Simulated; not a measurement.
## Amorphous carbon (123 atoms) in motion

Aim: follow amorphous carbon (123 atoms) for a short time with forces from DFT, then look at structure and electrons in the last frame.

Main program and level: unnamed code; Kohn-Sham DFT, RPBE, PAW (set soft_2), plane waves.

## Step 1: The starting structure

The cell holds 123 atoms: 123 C. Its edges and angles: a = 11.085 Å, b = 11.085 Å, c = 11.085 Å, α = 90.0°, β = 90.0°, γ = 90.0°. 123 atoms (123 C) placed at random at 1.8 g/cm³, melted at 6000 K for 10 ps at fixed volume with the LCBOP (Los and Fasolino, Phys. Rev. B 68, 024107 (2003)). Quenched from 5000 K to 300 K at 500 K/ps and fixed volume, held 5 ps, then minimised at fixed cell.

Before any run, some limits are plain. The quench rate of 500 K/ps is orders of magnitude faster than experiment, which tends to freeze in extra defects. The network of bonds at the start is that of the classical potential that made the cell. Only the Γ point is sampled, in a cell whose shortest periodic width is 11 Å.

## Step 2: Dynamics started at 300 K

A Nosé–Hoover thermostat steers the temperature while disturbing the dynamics little. The time step is 1.0 fs.

input.yaml reads:

```yaml
crystal:
  lattice:
    - [11.0851, 0.0, 0.0]
    - [0.0, 11.0851, 0.0]
    - [0.0, 0.0, 11.0851]
  atoms:
    - { symbol: C, position: [0.55182, 0.04648, 0.21995] }
    - { symbol: C, position: [0.65825, 0.63205, 0.05931] }
    - { symbol: C, position: [0.29273, 0.35904, 0.39607] }
    - { symbol: C, position: [0.20737, 0.05499, 0.98882] }
    - { symbol: C, position: [0.69144, 0.57623, 0.34724] }
    - { symbol: C, position: [0.0351, 0.96142, 0.46996] }
    - { symbol: C, position: [0.72268, 0.27955, 0.38558] }
    - { symbol: C, position: [0.31909, 0.47082, 0.32718] }
    - { symbol: C, position: [0.42096, 0.13121, 0.90334] }
    - { symbol: C, position: [0.85008, 0.50987, 0.5907] }
    - { symbol: C, position: [0.3081, 0.79701, 0.37642] }
    - { symbol: C, position: [0.56093, 0.76976, 0.34687] }
    - { symbol: C, position: [0.98794, 0.37056, 0.46753] }
    - { symbol: C, position: [0.65394, 0.73876, 0.87437] }
    - { symbol: C, position: [0.17956, 0.58212, 0.92404] }
    - { symbol: C, position: [0.8079, 0.93787, 0.96228] }
    - { symbol: C, position: [0.29469, 0.50486, 0.67702] }
    - { symbol: C, position: [0.11852, 0.98529, 0.5687] }
    - { symbol: C, position: [0.7632, 0.72279, 0.80695] }
    - { symbol: C, position: [0.25265, 0.05692, 0.77238] }
    - { symbol: C, position: [0.19833, 0.70544, 0.96577] }
    - { symbol: C, position: [0.11951, 0.51154, 0.28051] }
    - { symbol: C, position: [0.19566, 0.47881, 0.99598] }
    - { symbol: C, position: [0.15095, 0.9725, 0.78488] }
    - { symbol: C, position: [0.523, 0.58076, 0.74017] }
    - { symbol: C, position: [0.7418, 0.03723, 0.34843] }
    - { symbol: C, position: [0.93623, 0.01883, 0.22924] }
    - { symbol: C, position: [0.45586, 0.10244, 0.14107] }
    - { symbol: C, position: [0.67411, 0.16579, 0.65323] }
    - { symbol: C, position: [0.29924, 0.10737, 0.65804] }
    - { symbol: C, position: [0.00107, 0.33187, 0.34376] }
    - { symbol: C, position: [0.6115, 0.49511, 0.68445] }
    [... 85 atom lines left out ...]
    - { symbol: C, position: [0.97965, 0.79673, 0.2143] }
    - { symbol: C, position: [0.38976, 0.58627, 0.70747] }
    - { symbol: C, position: [0.79546, 0.01876, 0.47144] }
    - { symbol: C, position: [0.09823, 0.91369, 0.67798] }
    - { symbol: C, position: [0.26173, 0.69453, 0.30195] }
    - { symbol: C, position: [0.86645, 0.61488, 0.21573] }
kpoints:
  mp_grid: { grid: [1, 1, 1] }
hamiltonian:
  xc: rpbe
scf:
  occupations: { method: fermi_dirac, width: 0.05 }
output:
  forces: true
md:
  timestep: 1.0
  n_steps: 131
  ensemble: nvt_nose_hoover
  temperature: 300
  initial_velocities: maxwell_boltzmann
  seed: 9065
```

Launch:

```sh
dft run input.yaml --threads 4 --pin off --max-ram 8192MiB --backend cpu --events-out ev --progress --plain --runs-dir out
```

Numbers of over 12 decimals in the logs are rounded to 6 here.

The program printed:

```text
Warning: md: disabling space-group detection — thermal motion breaks the input geometry's symmetry, so no spatial operation reduces the k-mesh or symmetrises the density; time reversal is kept, so that k and −k are solved as one point where they differ and the mesh holds both, and exact exchange and, on two spinor components, a DFT+U term hold to it where the run has them: [...]
Engine: dft, aarch64-unknown-linux-gnu
Pseudopotentials: kind: paw
Pseudopotential: C, paw, valence charge 4, recommended cutoff 420 eV (normal), C.paw
[... 5 lines on functional and potentials left out ...]
Crystal: 123 atoms, lattice volume = 1362.131 Å³
Basis set: ecut = 420 eV, 26745 PW (Γ), exchange–correlation on 150×150×150 points (8 copies of the dense FFT grid, shifted against one another)
Bands: 369, of which v1, the nominal top of the filled ones, is band 246 counted from 1 (245 counted from 0)
Symmetry: 1 space group operations
k-points: 1
[... 4 lines on functional and potentials left out ...]
Initial density: superposition of atomic densities (neutral atoms: chi_scale 0, normalization atom), corrected by the library's trained network
Initial wavefunctions: pseudopotential atomic-orbital guess
Functional: x = rpbe, c = pbe(β = 0.066725)
SCF iter   1: F=—  HF=-30913.739751 eV  |F-HF|=—  |Δ(HF+E_count)|=         —  Δρ=1.30e-2  dr2=3.96e0  ethr=1.77e-3  ⟨swp⟩=5.0  Hψ=1484  notcnv=0  defer=91
preconditioner: auto → LDOS  [metal: Δε(μ)=0.069 eV  Ē_g=13.575 eV  σ=0.050 eV  W_gap=0.33  n_scr=256 (ndim 8)  ℏωp=22.3 eV  f_vac=0.161  D(μ)=22.64/eV (n_scr^D=122)  β→1.0]
SCF iter   2: F=—  HF=-30913.458719 eV  |F-HF|=—  |Δ(HF+E_count)|=   2.81e-1  Δρ=6.43e-3  dr2=9.89e-1  ethr=8.05e-4  ⟨swp⟩=3.0  Hψ=657  notcnv=0  defer=96
SCF iter   3: F=—  HF=-30913.326542 eV  |F-HF|=—  |Δ(HF+E_count)|=   1.32e-1  Δρ=1.80e-3  dr2=7.27e-2  ethr=2.01e-4  ⟨swp⟩=2.0  Hψ=457  notcnv=0  defer=96
SCF iter   4: F=—  HF=-30913.319712 eV  |F-HF|=—  |Δ(HF+E_count)|=   6.83e-3  Δρ=7.02e-4  dr2=9.84e-3  ethr=1.48e-5  ⟨swp⟩=2.0  Hψ=501  notcnv=0  defer=96
SCF iter   5: F=—  HF=-30913.318695 eV  |F-HF|=—  |Δ(HF+E_count)|=   1.02e-3  Δρ=2.25e-4  dr2=9.54e-4  ethr=2.00e-6  ⟨swp⟩=2.0  Hψ=492  notcnv=0  defer=96
SCF iter   6: F=—  HF=-30913.318787 eV  |F-HF|=—  |Δ(HF+E_count)|=   9.16e-5  Δρ=1.10e-4  dr2=2.42e-4  ethr=1.94e-7  ⟨swp⟩=2.0  Hψ=503  notcnv=0  defer=96
SCF iter   7: F=—  HF=-30913.318815 eV  |F-HF|=—  |Δ(HF+E_count)|=   2.79e-5  Δρ=4.67e-5  dr2=4.19e-5  ethr=4.93e-8  ⟨swp⟩=2.0  Hψ=446  notcnv=0  defer=96
SCF iter   8: F=—  HF=-30913.316896 eV  |F-HF|=—  |Δ(HF+E_count)|=   1.92e-3  Δρ=2.18e-5  dr2=8.66e-6  ethr=8.53e-9  ⟨swp⟩=2.0  Hψ=554  notcnv=0  defer=96
SCF iter   9: F=—  HF=-30913.316896 eV  |F-HF|=—  |Δ(HF+E_count)|=   1.44e-7  Δρ=9.88e-6  dr2=1.80e-6  ethr=1.76e-9  ⟨swp⟩=2.0  Hψ=395  notcnv=0  defer=96
SCF iter  10: F=—  HF=-30913.316897 eV  |F-HF|=—  |Δ(HF+E_count)|=   4.67e-8  Δρ=4.55e-6  dr2=4.03e-7  ethr=3.65e-10  ⟨swp⟩=2.0  Hψ=460  notcnv=0  defer=96
SCF iter  11: F=-30913.316896 eV  HF=-30913.316897 eV  |F-HF|=5.48e-8  |Δ(HF+E_count)|=   4.54e-9  Δρ=2.02e-6  dr2=8.60e-8  ethr=2.03e-11  ⟨swp⟩=4.0  Hψ=933  notcnv=0
SCF 1 converged in 11 iterations: F = -30913.316896 eV  dr2 = 8.60e-8
  greatest PAW one-centre occupation: 0.697 electrons in one spin orbital (limit 2), on the C atom at site 63 (counted from 0), in its partial waves of l = 0
md step     0: t =     0.00 fs  T =   300.0 K  F+E_penalty+E_count = -30913.31689647 eV  E_kin = 4.730916 eV  conserved = -30908.58598051 eV  (11 SCF iters)
[... from here on, the SCF cycles and remarks between the steps are left out ...]
md step     1: t =     1.00 fs  T =   309.9 K  F+E_penalty+E_count = -30913.47553821 eV  E_kin = 4.887715 eV  conserved = -30908.58781876 eV  (10 SCF iters)
md step     2: t =     2.00 fs  T =   339.2 K  F+E_penalty+E_count = -30913.94236553 eV  E_kin = 5.348555 eV  conserved = -30908.59375939 eV  (10 SCF iters)
md step     3: t =     3.00 fs  T =   381.9 K  F+E_penalty+E_count = -30914.62536914 eV  E_kin = 6.022282 eV  conserved = -30908.60282577 eV  (10 SCF iters)
md step     4: t =     4.00 fs  T =   429.4 K  F+E_penalty+E_count = -30915.38531308 eV  E_kin = 6.771210 eV  conserved = -30908.61325132 eV  (11 SCF iters)
md step     5: t =     5.00 fs  T =   471.8 K  F+E_penalty+E_count = -30916.06439265 eV  E_kin = 7.439613 eV  conserved = -30908.62266044 eV  (6 SCF iters)
md step     6: t =     6.00 fs  T =   500.4 K  F+E_penalty+E_count = -30916.52364197 eV  E_kin = 7.890582 eV  conserved = -30908.62870499 eV  (5 SCF iters)
md step     7: t =     7.00 fs  T =   509.9 K  F+E_penalty+E_count = -30916.67898317 eV  E_kin = 8.041249 eV  conserved = -30908.63000860 eV  (5 SCF iters)
md step     8: t =     8.00 fs  T =   499.9 K  F+E_penalty+E_count = -30916.52177926 eV  E_kin = 7.882868 eV  conserved = -30908.62671749 eV  (5 SCF iters)
md step     9: t =     9.00 fs  T =   474.2 K  F+E_penalty+E_count = -30916.11622840 eV  E_kin = 7.478707 eV  conserved = -30908.62000391 eV  (5 SCF iters)
md step    10: t =    10.00 fs  T =   440.5 K  F+E_penalty+E_count = -30915.58045097 eV  E_kin = 6.945860 eV  conserved = -30908.61123766 eV  (10 SCF iters)
md step    11: t =    11.00 fs  T =   407.8 K  F+E_penalty+E_count = -30915.06271622 eV  E_kin = 6.431209 eV  conserved = -30908.60210967 eV  (5 SCF iters)
md step    12: t =    12.00 fs  T =   385.6 K  F+E_penalty+E_count = -30914.71227356 eV  E_kin = 6.081576 eV  conserved = -30908.59518354 eV  (5 SCF iters)
md step    13: t =    13.00 fs  T =   380.7 K  F+E_penalty+E_count = -30914.63904392 eV  E_kin = 6.004047 eV  conserved = -30908.59321423 eV  (5 SCF iters)
md step    14: t =    14.00 fs  T =   394.9 K  F+E_penalty+E_count = -30914.87301294 eV  E_kin = 6.227248 eV  conserved = -30908.59729162 eV  (4 SCF iters)
md step    15: t =    15.00 fs  T =   424.1 K  F+E_penalty+E_count = -30915.34912037 eV  E_kin = 6.687372 eV  conserved = -30908.60578401 eV  (4 SCF iters)
md step    16: t =    16.00 fs  T =   459.9 K  F+E_penalty+E_count = -30915.93216667 eV  E_kin = 7.252270 eV  conserved = -30908.61525722 eV  (5 SCF iters)
md step    17: t =    17.00 fs  T =   492.8 K  F+E_penalty+E_count = -30916.46904375 eV  E_kin = 7.771848 eV  conserved = -30908.62239983 eV  (5 SCF iters)
md step    18: t =    18.00 fs  T =   515.4 K  F+E_penalty+E_count = -30916.84038138 eV  E_kin = 8.128458 eV  conserved = -30908.62535633 eV  (5 SCF iters)
md step    19: t =    19.00 fs  T =   524.2 K  F+E_penalty+E_count = -30916.99098852 eV  E_kin = 8.267181 eV  conserved = -30908.62393089 eV  (4 SCF iters)
md step    20: t =    20.00 fs  T =   520.1 K  F+E_penalty+E_count = -30916.93503887 eV  E_kin = 8.201467 eV  conserved = -30908.61910099 eV  (9 SCF iters)
md step    21: t =    21.00 fs  T =   507.3 K  F+E_penalty+E_count = -30916.74229774 eV  E_kin = 7.999811 eV  conserved = -30908.61247276 eV  (5 SCF iters)
md step    22: t =    22.00 fs  T =   492.1 K  F+E_penalty+E_count = -30916.51309323 eV  E_kin = 7.760910 eV  conserved = -30908.60596091 eV  (5 SCF iters)
md step    23: t =    23.00 fs  T =   480.9 K  F+E_penalty+E_count = -30916.34763364 eV  E_kin = 7.583135 eV  conserved = -30908.60151433 eV  (4 SCF iters)
[...]
md step   124: t =   124.00 fs  T =   573.2 K  F+E_penalty+E_count = -30921.52570117 eV  E_kin = 9.038490 eV  conserved = -30908.62478371 eV  (4 SCF iters)
md step   125: t =   125.00 fs  T =   571.2 K  F+E_penalty+E_count = -30921.54306156 eV  E_kin = 9.007387 eV  conserved = -30908.62347507 eV  (5 SCF iters)
md step   126: t =   126.00 fs  T =   572.7 K  F+E_penalty+E_count = -30921.61750969 eV  E_kin = 9.031759 eV  conserved = -30908.62350534 eV  (5 SCF iters)
md step   127: t =   127.00 fs  T =   577.9 K  F+E_penalty+E_count = -30921.75156578 eV  E_kin = 9.113690 eV  conserved = -30908.62500617 eV  (5 SCF iters)
md step   128: t =   128.00 fs  T =   585.6 K  F+E_penalty+E_count = -30921.92589402 eV  E_kin = 9.234270 eV  conserved = -30908.62726536 eV  (4 SCF iters)
md step   129: t =   129.00 fs  T =   593.8 K  F+E_penalty+E_count = -30922.10946430 eV  E_kin = 9.363288 eV  conserved = -30908.62929974 eV  (5 SCF iters)
md step   130: t =   130.00 fs  T =   600.7 K  F+E_penalty+E_count = -30922.27359032 eV  E_kin = 9.472562 eV  conserved = -30908.63059922 eV  (10 SCF iters)
md step   131: t =   131.00 fs  T =   605.2 K  F+E_penalty+E_count = -30922.39971351 eV  E_kin = 9.543562 eV  conserved = -30908.63126990 eV  (10 SCF iters)
SCF converged after 10 iterations
Free energy (F): -30922.399714 eV
Harris-Foulkes:  -30922.399714 eV  (|F-HF|=2.88e-8)
Internal energy: -30922.228302 eV  (E = F + TS)
E sigma→0 (E₀):  -30922.314008 eV
Entropy (-TS):   -0.171411 eV (-1.394 meV/atom)
Fermi energy:    4.664023 eV
--- Per-component energies (eV) ---
  E_band       = -1923.475795
  E_kinetic    = 10861.574837
  E_local      = -28718.447398  (includes V_loc(G=0)·N_el)
  E_nonlocal   = 3233.866189
  E_hartree    = 10315.323283
  E_xc         = -5824.870270
  E_vxc        = -7191.791737  (∫ρ·V_xc dr)
  E_paw        = -12322.321263  (= ΣΔE_a)
  E_vpaw       = -739.323181  (= ΣTr[D̂ρ^β])
  E_aug_tail   = 0.000862  (compensation charges beyond the density's cutoff)
  E_ewald      = -8465.532369
  E_core_change = -1.822173  (= ΣΔE_core)
  E_smearing   = -0.171411  (= −TS)
  E_closure    = 0.000000  (closes the sum)
  Σ components = -30922.399714   (vs F -30922.399714, Δ=0.00e0)
--- Forces (eV/Å), atoms counted from 1 ---
  atom   1  C      0.51676900    -0.73991573    -0.00590733
  atom   2  C     -2.73490756    -1.46957569     0.92737344
  atom   3  C      1.47762325     0.07332603    -1.72393447
  atom   4  C     -0.35641304    -1.25211259    -0.26960512
  atom   5  C     -0.31989195    -0.13680671    -1.35219608
  atom   6  C      0.79203820     0.03835613    -1.99836178
  atom   7  C     -0.59120755     0.67817012    -0.97246645
  atom   8  C      0.94907392     0.25546740    -0.29071199
  atom   9  C      0.76984509     0.72649779    -1.45521689
  atom  10  C     -0.56494964     0.00041502     1.31934346
  atom  11  C     -1.30177188     0.41465379    -0.06552776
  atom  12  C     -2.06822776     0.56285860     0.07119570
  atom  13  C      1.08393431    -0.20551362     0.50414120
  atom  14  C      0.24093145    -1.13537944     1.05637526
[...]
atom 122  C      0.68646676     1.06557374     1.19349489
  atom 123  C     -0.72062657    -0.37582354     0.54489268
  max |Σ_I F_I| component: 1.31e-4 eV/Å
--- MD trajectory: 131 steps, t = 0.0 → 131.0 fs ---
  final state: T = 605.2 K   F+E_penalty+E_count = -30922.39971351 eV   E_kin = 9.543562 eV
  conserved energy: peak-to-peak 4.529e-2 eV (3.682e-4 eV/atom) over 131.0 fs
```

It took 33 min on 4 threads of Arm Neoverse V2, shared host; peak memory 1.7 GiB; 76 min of CPU time.

The program notes that it switched symmetry off.

Rows from the run:

| time (fs) | T (K) | potential (meV/atom) | conserved (meV/atom) |
| --- | --- | --- | --- |
| 0.0 | 300 | 0.0 | 0.00 |
| 9.0 | 474 | -22.8 | -0.28 |
| 17.0 | 493 | -25.6 | -0.30 |
| 26.0 | 496 | -27.1 | -0.18 |
| 35.0 | 498 | -29.2 | -0.20 |
| 44.0 | 530 | -35.8 | -0.24 |
| 52.0 | 489 | -32.9 | -0.21 |
| 61.0 | 544 | -42.5 | -0.25 |
| 70.0 | 617 | -54.6 | -0.29 |
| 79.0 | 568 | -51.1 | -0.24 |
| 87.0 | 567 | -53.6 | -0.28 |
| 96.0 | 498 | -47.5 | -0.27 |
| 105.0 | 528 | -54.1 | -0.30 |
| 114.0 | 559 | -61.0 | -0.31 |
| 122.0 | 582 | -67.1 | -0.34 |
| 131.0 | 605 | -73.8 | -0.37 |

Mean square displacement from the first frame to the last: C 0.11 Å².

The mean square displacement by time lag:

| time lag (fs) | mean square displacement (Å²) |
| --- | --- |
| 1.0 | 1.1e-4 |
| 3.0 | 9.7e-4 |
| 6.0 | 0.00365 |
| 9.0 | 0.00749 |
| 11.0 | 0.0103 |
| 14.0 | 0.0146 |
| 17.0 | 0.0187 |
| 19.0 | 0.0213 |
| 22.0 | 0.0250 |
| 25.0 | 0.0286 |
| 28.0 | 0.0324 |
| 30.0 | 0.0350 |
| 33.0 | 0.0390 |
| 36.0 | 0.0428 |
| 38.0 | 0.0452 |
| 41.0 | 0.0485 |
| 44.0 | 0.0516 |
| 47.0 | 0.0544 |
| 49.0 | 0.0563 |
| 52.0 | 0.0592 |
| 55.0 | 0.0622 |
| 57.0 | 0.0641 |
| 60.0 | 0.0671 |
| 63.0 | 0.0700 |
| 66.0 | 0.0727 |

Over the second half of 131 fs the temperature averages 564 K with swings of 34 K r.m.s. The conserved energy stays within 0.37 meV/atom, peak to peak. The atoms reach a mean square displacement of 0.11 Å² at the end; the farthest move is 1.10 Å. The mean temperature of 564 K lies well off the 300 K of the input, so the thermostat hasn't yet brought the run to equilibrium. The count of bonds goes from 179 in the first frame to 183 in the last, by one set of cutoffs: 2 pairs passed out of them and 6 came within. The run spans 0.13 ps, too short for its means to be equilibrium values.

## Step 3: Structure statistics late in the run

The g(r) is a mean over the second half; what follows it is taken at the last frame.

Density 1.80 g/cm³, 11.07 Å³ an atom.

Mean of 15 frames. Pair distribution function in bins of 0.2 Å:

| r (Å) | total |
| --- | --- |
| 1.20 | 0.12 |
| 1.40 | 3.88 |
| 1.60 | 1.92 |
| 1.80 | 0.08 |
| 2.00 | 0.03 |
| 2.20 | 0.23 |
| 2.40 | 1.34 |
| 2.60 | 1.96 |
| 2.80 | 0.95 |
| 3.00 | 0.68 |
| 3.20 | 0.73 |
| 3.40 | 0.90 |
| 3.60 | 1.03 |
| 3.80 | 1.23 |
| 4.00 | 1.05 |
| 4.20 | 0.92 |
| 4.40 | 0.88 |
| 4.60 | 1.00 |
| 4.80 | 1.05 |
| 5.00 | 1.10 |
| 5.20 | 1.02 |
| 5.40 | 0.92 |

Bonds by pair of elements; cutoffs follow the first minimum of g(r), held within bounds set by covalent radii, and pairs that aren't listed don't count as bonded:

| pair A-B | cutoff (Å) | bonds | mean length (Å) | spread (Å) | shortest (Å) | B about A | A about B |
| --- | --- | --- | --- | --- | --- | --- | --- |
| C-C | 1.98 | 183 | 1.48 | 0.084 | 1.24 | 2.98 | 2.98 |

How many atoms have how many bonded neighbours:

| element | mean | 2 | 3 | 4 |
| --- | --- | --- | --- | --- |
| C | 2.98 | 9 | 108 | 6 |

Bond angles, per cent of each kind in bins of 5°:

| angle (°) | C-C-C |
| --- | --- |
| 45–50 | 0.3 |
| 50–55 | 0.3 |
| 55–60 | 0.3 |
| 60–65 | 0.5 |
| 65–70 | 0.0 |
| 70–75 | 0.0 |
| 75–80 | 0.0 |
| 80–85 | 0.5 |
| 85–90 | 1.1 |
| 90–95 | 1.1 |
| 95–100 | 0.8 |
| 100–105 | 4.3 |
| 105–110 | 11.1 |
| 110–115 | 16.3 |
| 115–120 | 18.4 |
| 120–125 | 17.1 |
| 125–130 | 8.7 |
| 130–135 | 11.4 |
| 135–140 | 3.0 |
| 140–145 | 1.9 |
| 145–150 | 1.1 |
| 150–155 | 0.5 |
| 155–160 | 0.5 |
| 160–165 | 0.3 |
| 165–170 | 0.5 |

Bond angles (no mean is given where the spread exceeds 20°):

| angle | count | mean (°) | spread (°) |
| --- | --- | --- | --- |
| C-C-C | 369 | 119 | 14.4 |

Bond length by coordination (bonds to H left out):

| element | coordination | atoms | mean bond length (Å) |
| --- | --- | --- | --- |
| C | 2 | 9 | 1.36 |
| C | 3 | 108 | 1.48 |
| C | 4 | 6 | 1.55 |

Rings of the network by King's shortest-path rule, up to 12 atoms, one path for each pair of neighbours; H, halogens, alkali and alkaline-earth atoms are left out, and the last column divides by all other atoms, bonded or not:

| ring size (atoms) | rings | per network atom |
| --- | --- | --- |
| 3 | 2 | 0.016 |
| 4 | 2 | 0.016 |
| 5 | 6 | 0.049 |
| 6 | 14 | 0.114 |
| 7 | 11 | 0.089 |
| 8 | 9 | 0.073 |
| 9 | 11 | 0.089 |
| 10 | 16 | 0.13 |
| 11 | 14 | 0.114 |
| 12 | 4 | 0.033 |

Counting bonds as in the table, 88 % of C atoms have 3 bonded neighbours. The C-C-C angle averages 119° with a spread of 14°. Read as hybridisation, 5 % of the carbon is sp3 and 88 % sp2. Bonds at C atoms with 2 neighbours average 1.36 Å, against 1.55 Å at those with 4. Rings of 10 atoms are the most common (18 % of those counted); sizes run from 3 to 12, where the search stops.

(Part 1 of 2 ends here.)

[Logs are printed without paths, hosts, clocks, repeated set-up lines and the standing remarks that a program may print on its own settings, such as how far it seeks lower states.]

[Hosts, paths, dates, database ids (printed as entryN), source tags and the programs' standing remarks are cut or masked in the printed files.]
